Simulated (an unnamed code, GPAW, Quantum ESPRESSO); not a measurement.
# Monolayer T-VSe2: surface electronic structure, part 4 of 8

How far below the vacuum do the levels of monolayer T-VSe2 lie, and where along the normal do they sit? The plain 1×1 cell leaves out the charge-density wave that the real sheet forms.

unnamed code, Quantum ESPRESSO 7.5 and GPAW 26.7.0; DFT, LDA, plane-wave PAW, default files, scalar-relativistic (the session's first sound run).

So far, work function, upper face (eV): step 3 (relaxing the atoms, LDA) 5.30; step 4 (layer-resolved bands, DOS and potential, LDA) 5.36; step 5 (with PBEsol) 5.09.

## 6. The same cell in Quantum ESPRESSO

This step: DFT, LDA, plane waves, ultrasoft GBRV pseudopotentials, scalar-relativistic (Quantum ESPRESSO 7.5).

The main run's cell is run in Quantum ESPRESSO, with other potentials, to see which digits hang on the program.

Input file scf.in:

```
&control
  calculation = 'scf'
  prefix = 'pes'
  outdir = './tmp'
  pseudo_dir = './pp'
  tprnfor = .true.
/
&system
  ibrav = 0
  nat = 3
  ntyp = 2
  ecutwfc = 40.0
  ecutrho = 200.0
  occupations = 'smearing'
  nbnd = 21
  smearing = 'fd'
  degauss = 0.00147
  nspin = 2
  starting_magnetization(2) = 0.154
/
&electrons
  conv_thr = 1.8e-08
  mixing_beta = 0.3
  electron_maxstep = 120
  mixing_mode = 'local-TF'
/
ATOMIC_SPECIES
Se 78.9710 se_lda_v1.uspp.F.UPF
V 50.9415 v_lda_v1.4.uspp.F.UPF
CELL_PARAMETERS angstrom
 3.355000000 0.000000000 0.000000000
 -1.677500000 2.905515230 0.000000000
 0.000000000 0.000000000 18.067000000
ATOMIC_POSITIONS crystal
Se 0.333333333 0.666666667 0.583865968
V -0.000000000 -0.000000000 0.500000000
Se 0.666666667 0.333333333 0.416134032
K_POINTS automatic
12 12 1 0 0 0
```

Launch:

```console
$ OMP_NUM_THREADS=1 mpirun -n 4 pw.x -nk 4 -in scf.in > scf.out
```

The log of the run:

```text
Program PWSCF v.7.5 starts

     This program is part of the open-source Quantum ESPRESSO suite
     for quantum simulation of materials; please cite
         "P. Giannozzi et al., J. Phys.:Condens. Matter 21 395502 (2009);
         "P. Giannozzi et al., J. Phys.:Condens. Matter 29 465901 (2017);
         "P. Giannozzi et al., J. Chem. Phys. 152 154105 (2020);
          URL
     in publications or presentations arising from this work. More details at

     Parallel version (MPI & OpenMP), running on       4 processor cores
     Number of MPI processes:                 4
     Threads/MPI process:                     1

     MPI processes distributed on     1 nodes
     211986 MiB available memory on the printing compute node when the environment starts

     Current dimensions of program PWSCF are:
     Max number of different atomic species (ntypx) = 10
     Max number of k-points (npk) =  40000
     Max angular momentum in pseudopotentials (lmaxx) =  4
     Message from routine setup:
     using ibrav=0 with symmetry is DISCOURAGED, use correct ibrav instead

     K-points division:     npool     =       4
     Subspace diagonalization in iterative solution of the eigenvalue problem:
     a serial algorithm will be used

     G-vector sticks info
     --------------------
     sticks:   dense  smooth     PW     G-vecs:    dense   smooth      PW
     Sum         559     439    139                56859    40619    6789

     Using Slab Decomposition

     bravais-lattice index     =            0
     lattice parameter (alat)  =       6.3400  a.u.
     unit-cell volume          =    1188.4976 (a.u.)^3
     number of atoms/cell      =            3
     number of atomic types    =            2
     number of electrons       =        25.00
     number of Kohn-Sham states=           21
     kinetic-energy cutoff     =      40.0000  Ry
     charge density cutoff     =     200.0000  Ry
     scf convergence threshold =      1.8E-08
     mixing beta               =       0.3000
     number of iterations used =            8  local-TF  mixing
     Exchange-correlation=  SLA  PZ   NOGX NOGC
                           (   1   1   0   0   0   0   0)

     celldm(1)=   6.340031  celldm(2)=   0.000000  celldm(3)=   0.000000
     celldm(4)=   0.000000  celldm(5)=   0.000000  celldm(6)=   0.000000

     crystal axes: (cart. coord. in units of alat)
               a(1) = (   1.000000   0.000000   0.000000 )
               a(2) = (  -0.500000   0.866025   0.000000 )
               a(3) = (   0.000000   0.000000   5.385097 )

     reciprocal axes: (cart. coord. in units 2 pi/alat)
               b(1) = (  1.000000  0.577350 -0.000000 )
               b(2) = (  0.000000  1.154701  0.000000 )
               b(3) = (  0.000000 -0.000000  0.185698 )

     PseudoPot. # 1 for Se read from file:
     ./pp/se_lda_v1.uspp.F.UPF
     Pseudo is Ultrasoft + core correction, Zval =  6.0
     Generated by new atomic code, or converted to UPF format
     Using radial grid of  877 points,  6 beta functions with:
                l(1) =   0
                l(2) =   0
                l(3) =   1
                l(4) =   1
                l(5) =   2
                l(6) =   2
     Q(r) pseudized with  8 coefficients,  rinner =    1.300   1.300   1.300
                                                       1.300   1.300

     PseudoPot. # 2 for V  read from file:
     ./pp/v_lda_v1.4.uspp.F.UPF
     Pseudo is Ultrasoft + core correction, Zval = 13.0
     Generated by new atomic code, or converted to UPF format
     Using radial grid of  853 points,  6 beta functions with:
                l(1) =   0
                l(2) =   0
                l(3) =   1
                l(4) =   1
                l(5) =   2
                l(6) =   2
     Q(r) pseudized with  8 coefficients,  rinner =    1.100   1.100   1.100
                                                       1.100   1.100

     atomic species   valence    mass     pseudopotential
     Se                6.00    78.97100     Se( 1.00)
     V                13.00    50.94150     V ( 1.00)

     Starting magnetic structure
     atomic species   magnetization
     Se              0.000
     V               0.154

     12 Sym. Ops., with inversion, found

   Cartesian axes

     site n.     atom                  positions (alat units)
         1        Se     tau(   1) = (  -0.0000000   0.5773503   3.1441748  )
         2        V      tau(   2) = (   0.0000000   0.0000000   2.6925484  )
         3        Se     tau(   3) = (   0.5000000   0.2886751   2.2409221  )

     number of k points=    19  Fermi-Dirac smearing, width (Ry)=  0.0015
                       cart. coord. in units 2pi/alat
        k(    1) = (   0.0000000   0.0000000   0.0000000), wk =   0.0069444
        k(    2) = (   0.0000000   0.0962250   0.0000000), wk =   0.0416667
        k(    3) = (   0.0000000   0.1924501   0.0000000), wk =   0.0416667
        k(    4) = (   0.0000000   0.2886751   0.0000000), wk =   0.0416667
        k(    5) = (   0.0000000   0.3849002   0.0000000), wk =   0.0416667
        k(    6) = (   0.0000000   0.4811252   0.0000000), wk =   0.0416667
        k(    7) = (   0.0000000  -0.5773503   0.0000000), wk =   0.0208333
        k(    8) = (   0.0833333   0.1443376   0.0000000), wk =   0.0416667
        k(    9) = (   0.0833333   0.2405626   0.0000000), wk =   0.0833333
        k(   10) = (   0.0833333   0.3367877   0.0000000), wk =   0.0833333
        k(   11) = (   0.0833333   0.4330127   0.0000000), wk =   0.0833333
        k(   12) = (   0.0833333   0.5292377   0.0000000), wk =   0.0833333
        k(   13) = (   0.1666667   0.2886751   0.0000000), wk =   0.0416667
        k(   14) = (   0.1666667   0.3849002   0.0000000), wk =   0.0833333
        k(   15) = (   0.1666667   0.4811252   0.0000000), wk =   0.0833333
        k(   16) = (   0.1666667   0.5773503   0.0000000), wk =   0.0416667
        k(   17) = (   0.2500000   0.4330127   0.0000000), wk =   0.0416667
        k(   18) = (   0.2500000   0.5292377   0.0000000), wk =   0.0833333
        k(   19) = (   0.3333333   0.5773503   0.0000000), wk =   0.0138889

     Dense  grid:    56859 G-vectors     FFT dimensions: (  30,  30, 160)

     Smooth grid:    40619 G-vectors     FFT dimensions: (  25,  25, 144)

     Generating pointlists ...
     new r_m :   0.3024 (alat units)  1.9170 (a.u.) for type    1
     new r_m :   0.3024 (alat units)  1.9170 (a.u.) for type    2

[...]
negative rho (up, down):  9.840E-04 9.845E-04

     total energy              =    -231.60045434 Ry
     estimated scf accuracy    <       0.00000006 Ry

     total magnetization       =    -0.00 Bohr mag/cell
     absolute magnetization    =     0.00 Bohr mag/cell

     iteration # 23     ecut=    40.00 Ry     beta= 0.30
     Davidson diagonalization with overlap
     ethr =  2.59E-10,  avg # of iterations =  1.0

     negative rho (up, down):  9.825E-04 9.893E-04

     total energy              =    -231.60045347 Ry
     estimated scf accuracy    <       0.00000008 Ry

     total magnetization       =    -0.00 Bohr mag/cell
     absolute magnetization    =     0.00 Bohr mag/cell

     iteration # 24     ecut=    40.00 Ry     beta= 0.30
     Davidson diagonalization with overlap
     ethr =  2.59E-10,  avg # of iterations =  2.7

     negative rho (up, down):  9.851E-04 9.907E-04

     Magnetic moment per site  (integrated on atomic sphere of radius R)
     atom   1 (R=0.302)  charge=  3.6442  magn= -0.0004
     atom   2 (R=0.302)  charge= 10.9327  magn=  0.0051
     atom   3 (R=0.302)  charge=  3.6442  magn= -0.0004

     End of self-consistent calculation

 ------ SPIN UP ------------

          k = 0.0000 0.0000 0.0000 (  5085 PWs)   bands (ev):

   -64.6652 -38.8594 -38.8594 -38.7803 -15.0773 -14.0062  -5.8093  -3.1104
    -3.1104  -2.4453  -0.7678  -0.7678  -0.4549   0.1911   0.1911   2.8793
     2.8793   3.9105   4.3992   4.9438   5.8652

          k = 0.0000 0.0962 0.0000 (  5095 PWs)   bands (ev):

   -64.6646 -38.8654 -38.8608 -38.7790 -14.9872 -13.9559  -5.7032  -3.5007
    -3.0835  -2.1380  -1.2179  -1.0088  -0.5750   0.2217   0.3598   2.3894
     2.7769   4.0813   4.5228   5.1064   6.3896

          k = 0.0000 0.1925 0.0000 (  5115 PWs)   bands (ev):

   -64.6631 -38.8817 -38.8646 -38.7756 -14.7272 -13.8134  -5.3983  -4.0993
    -3.0280  -2.4456  -1.8129  -1.4082  -0.7108   0.3173   0.5375   1.6892
     2.5960   4.4837   4.8709   5.5145   6.9217

          k = 0.0000 0.2887 0.0000 (  5087 PWs)   bands (ev):

   -64.6611 -38.9039 -38.8697 -38.7710 -14.3315 -13.6055  -4.9668  -4.6719
    -3.7550  -3.0168  -1.9171  -1.6861  -0.9377   0.4017   0.5008   1.5949
     2.5173   5.0215   5.3631   6.0929   6.7484

          k = 0.0000 0.3849 0.0000 (  5095 PWs)   bands (ev):

   -64.6591 -38.9260 -38.8749 -38.7663 -13.8693 -13.3806  -5.3938  -4.8710
    -4.2697  -3.1019  -2.3687  -1.7573  -1.1209   0.3257   0.4916   2.0326
     2.5387   5.1838   5.9536   6.4266   6.5772

          k = 0.0000 0.4811 0.0000 (  5071 PWs)   bands (ev):

   -64.6576 -38.9421 -38.8786 -38.7629 -13.4625 -13.2087  -6.1463  -5.2528
    -3.8901  -3.2138  -2.7353  -1.7136  -1.2233   0.1630   0.5562   2.5102
     2.5779   4.8944   5.6025   6.6227   6.8754

          k = 0.0000-0.5774 0.0000 (  5082 PWs)   bands (ev):

   -64.6570 -38.9480 -38.8800 -38.7616 -13.2836 -13.1536  -6.4570  -5.3712
    -3.7713  -3.2613  -2.8082  -1.6830  -1.2648   0.1001   0.5688   2.5938
     2.6858   5.0287   5.1124   6.4260   7.2150

          k = 0.0833 0.1443 0.0000 (  5093 PWs)   bands (ev):

   -64.6636 -38.8763 -38.8637 -38.7767 -14.8121 -13.8595  -5.4971  -3.9288
    -3.0670  -1.9361  -1.9352  -1.4339  -0.5992   0.3098   0.4466   1.9851
     2.4782   4.3636   4.7600   5.3891   6.8109

          k = 0.0833 0.2406 0.0000 (  5102 PWs)   bands (ev):

[...]
2.2356   4.8423   5.1927   5.8820   7.1724

          k = 0.0833 0.3368 0.0000 (  5091 PWs)   bands (ev):

[...]
2.3375   5.3844   5.6988   6.5369   6.9862

          k = 0.0833 0.4330 0.0000 (  5074 PWs)   bands (ev):

[...]
2.5392   5.2592   6.2977   6.4786   7.0612

          k = 0.0833 0.5292 0.0000 (  5067 PWs)   bands (ev):

[...]
2.6476   5.1664   5.6366   6.9015   7.3624

          k = 0.1667 0.2887 0.0000 (  5075 PWs)   bands (ev):

[...]
2.1850   5.4040   5.6283   6.4589   7.4268

          k = 0.1667 0.3849 0.0000 (  5066 PWs)   bands (ev):

[...]
2.4765   5.7610   6.1557   7.0708   7.2836

          k = 0.1667 0.4811 0.0000 (  5068 PWs)   bands (ev):

[...]
2.5829   5.5881   6.3834   7.0491   7.8857

          k = 0.1667 0.5774 0.0000 (  5056 PWs)   bands (ev):

[...]
2.5255   5.6877   5.9693   7.5066   7.9467

          k = 0.2500 0.4330 0.0000 (  5064 PWs)   bands (ev):

[...]
------ SPIN DOWN ----------

[...]
k = 0.0000-0.5774 0.0000 (  5082 PWs)   bands (ev):

[...]
k = 0.0833 0.5292 0.0000 (  5067 PWs)   bands (ev):

[...]
2.6502   5.1670   5.6369   6.9019   7.3629

          k = 0.1667 0.2887 0.0000 (  5075 PWs)   bands (ev):

[...]
2.1874   5.4041   5.6285   6.4589   7.4272

          k = 0.1667 0.3849 0.0000 (  5066 PWs)   bands (ev):

[...]
2.4791   5.7615   6.1558   7.0712   7.2841

          k = 0.1667 0.4811 0.0000 (  5068 PWs)   bands (ev):

[...]
2.5856   5.5887   6.3839   7.0493   7.8860

          k = 0.1667 0.5774 0.0000 (  5056 PWs)   bands (ev):

   -64.6509 -38.9349 -38.8884 -38.7552 -13.1658 -13.0964  -6.1215  -5.2660
    -3.8487  -3.5953  -3.1518  -2.9094  -0.4098   0.2267   0.4429   1.7750
     2.5281   5.6885   5.9696   7.5069   7.9470

          k = 0.2500 0.4330 0.0000 (  5064 PWs)   bands (ev):

   -64.6514 -38.9255 -38.8915 -38.7563 -13.3384 -13.1404  -5.4602  -5.2450
    -3.9999  -3.6001  -3.5893  -2.7442  -0.1609   0.1960   0.3862   1.3928
     2.5534   6.0058   6.2659   7.1969   7.7945

          k = 0.2500 0.5292 0.0000 (  5049 PWs)   bands (ev):

   -64.6506 -38.9263 -38.9007 -38.7546 -13.1058 -13.0533  -5.6877  -5.2167
    -4.4494  -3.7440  -3.3286  -3.0730  -0.1072   0.2594   0.3378   1.5850
     2.3489   5.9652   6.4335   7.0809   8.4417

          k = 0.3333 0.5774 0.0000 (  5034 PWs)   bands (ev):

   -64.6504 -38.9153 -38.9153 -38.7540 -13.0211 -13.0211  -5.1980  -5.1980
    -5.1979  -3.8162  -3.2419  -3.2419   0.0127   0.2710   0.2710   1.9160
     1.9160   5.9623   6.8982   6.8982   8.0492

     the Fermi energy is    -0.6469 ev

!    total energy              =    -231.60045433 Ry
     estimated scf accuracy    <       0.00000001 Ry
     smearing contrib. (-TS)   =      -0.00022800 Ry
     internal energy E=F+TS    =    -231.60022633 Ry

     The total energy is F=E-TS. E is the sum of the following terms:
     one-electron contribution =    -842.70986909 Ry
     hartree contribution      =     422.17280671 Ry
     xc contribution           =     -78.00072605 Ry
     ewald contribution        =     266.93756210 Ry

     total magnetization       =     0.00 Bohr mag/cell
     absolute magnetization    =     0.01 Bohr mag/cell

     convergence has been achieved in  24 iterations

     negative rho (up, down):  9.851E-04 9.907E-04

     Forces acting on atoms (cartesian axes, Ry/au):

     atom    1 type  1   force =     0.00000000    0.00000000    0.00222980
     atom    2 type  2   force =     0.00000000    0.00000000    0.00000000
     atom    3 type  1   force =    -0.00000000   -0.00000000   -0.00222980

     Total force =     0.003153     Total SCF correction =     0.000002

     XML data file, charge density, pseudopotentials, collected wavefunctions

     Called by init_run:

     Called by electrons:

     Called by c_bands:

     Called by *egterg:

     Called by h_psi:

     General routines

     Parallel routines

=------------------------------------------------------------------------------=
   JOB DONE.
=------------------------------------------------------------------------------=
```

Numbers from this step:

| Property | Result |
| --- | --- |
| free energy | -3151.0847 eV |
| Fermi energy | -0.6469 eV |
| absolute magnetization | 0.01 μB |
| site moments | -4.00e-4, 0.0051, -4.00e-4 μB |

## 7. Quantum ESPRESSO: planar potential

pp.x writes the bare plus Hartree potential and average.x takes its planar mean, whose flat part in the vacuum is the vacuum level.

Input file pp.in:

```
&inputpp
  prefix = 'pes'
  outdir = './tmp'
  filplot = 'v.dat'
  plot_num = 11
/
```

Input file average.in:

```
1
v.dat
1.0
400
3
3.779
```

Launch:

```console
$ OMP_NUM_THREADS=1 pp.x -in pp.in > pp.out
$ OMP_NUM_THREADS=1 average.x < average.in > average.out
```

The log of the run:

```text
[banner, memory and clock lines left out]
Program POST-PROC v.7.5 starts

          URL

     ./tmp/pes.save/

     IMPORTANT: XC functional enforced from input :
     Exchange-correlation= PZ
                           (   1   1   0   0   0   0   0)
     Any further DFT definition will be discarded
     Please, verify this is what you really want

     G-vector sticks info

     negative rho (up, down):  9.851E-04 9.907E-04

     Calling punch_plot, plot_num =  11
     Writing data to file  v.dat
     Message from routine chdens:
     namelist plot not found or invalid, exiting

Note: The following floating-point exceptions are signalling: IEEE_DENORMAL
```

Hardware: 1 MPI rank.

This step gave:

```yaml
work_function_upper_face: 5.367 eV
work_function_lower_face: 5.367 eV
```

From the Fermi level. Table of planar mean, electrostatic potential by z:

```tsv
z (Å)	planar mean, electrostatic potential (eV)
0.0	5.37
0.5	5.37
1.0	5.37
1.5	5.37
2.0	5.37
2.5	5.37
3.0	5.37
3.5	5.37
4.0	5.37
4.5	5.36
5.0	5.34
5.5	5.25
6.0	4.82
6.5	2.87
7.0	-5.46
7.5	-15.8
8.0	-8.71
8.5	-7.01
9.0	-13.5
9.5	-8.02
10.0	-7.39
10.5	-15.8
11.0	-7.35
11.5	2.32
12.0	4.69
12.5	5.22
13.0	5.33
13.5	5.36
14.0	5.37
14.5	5.37
15.0	5.37
15.5	5.37
16.0	5.37
16.5	5.37
17.0	5.37
17.5	5.37
18.0	5.37
```

(Continued in part 5 of 8.)

[Logs are printed without paths, hosts, clocks, repeated set-up lines and the standing remarks that a program may print on its own settings, such as how far it seeks lower states.]

[Hosts, paths, dates, database ids (printed as entryN), source tags and the programs' standing remarks are cut or masked in the printed files.]

[Maps of the electrostatic potential energy from the unnamed code leave out the sawtooth potential of an applied field or a dipole correction, so their vacuum need not be flat; work functions include it.]
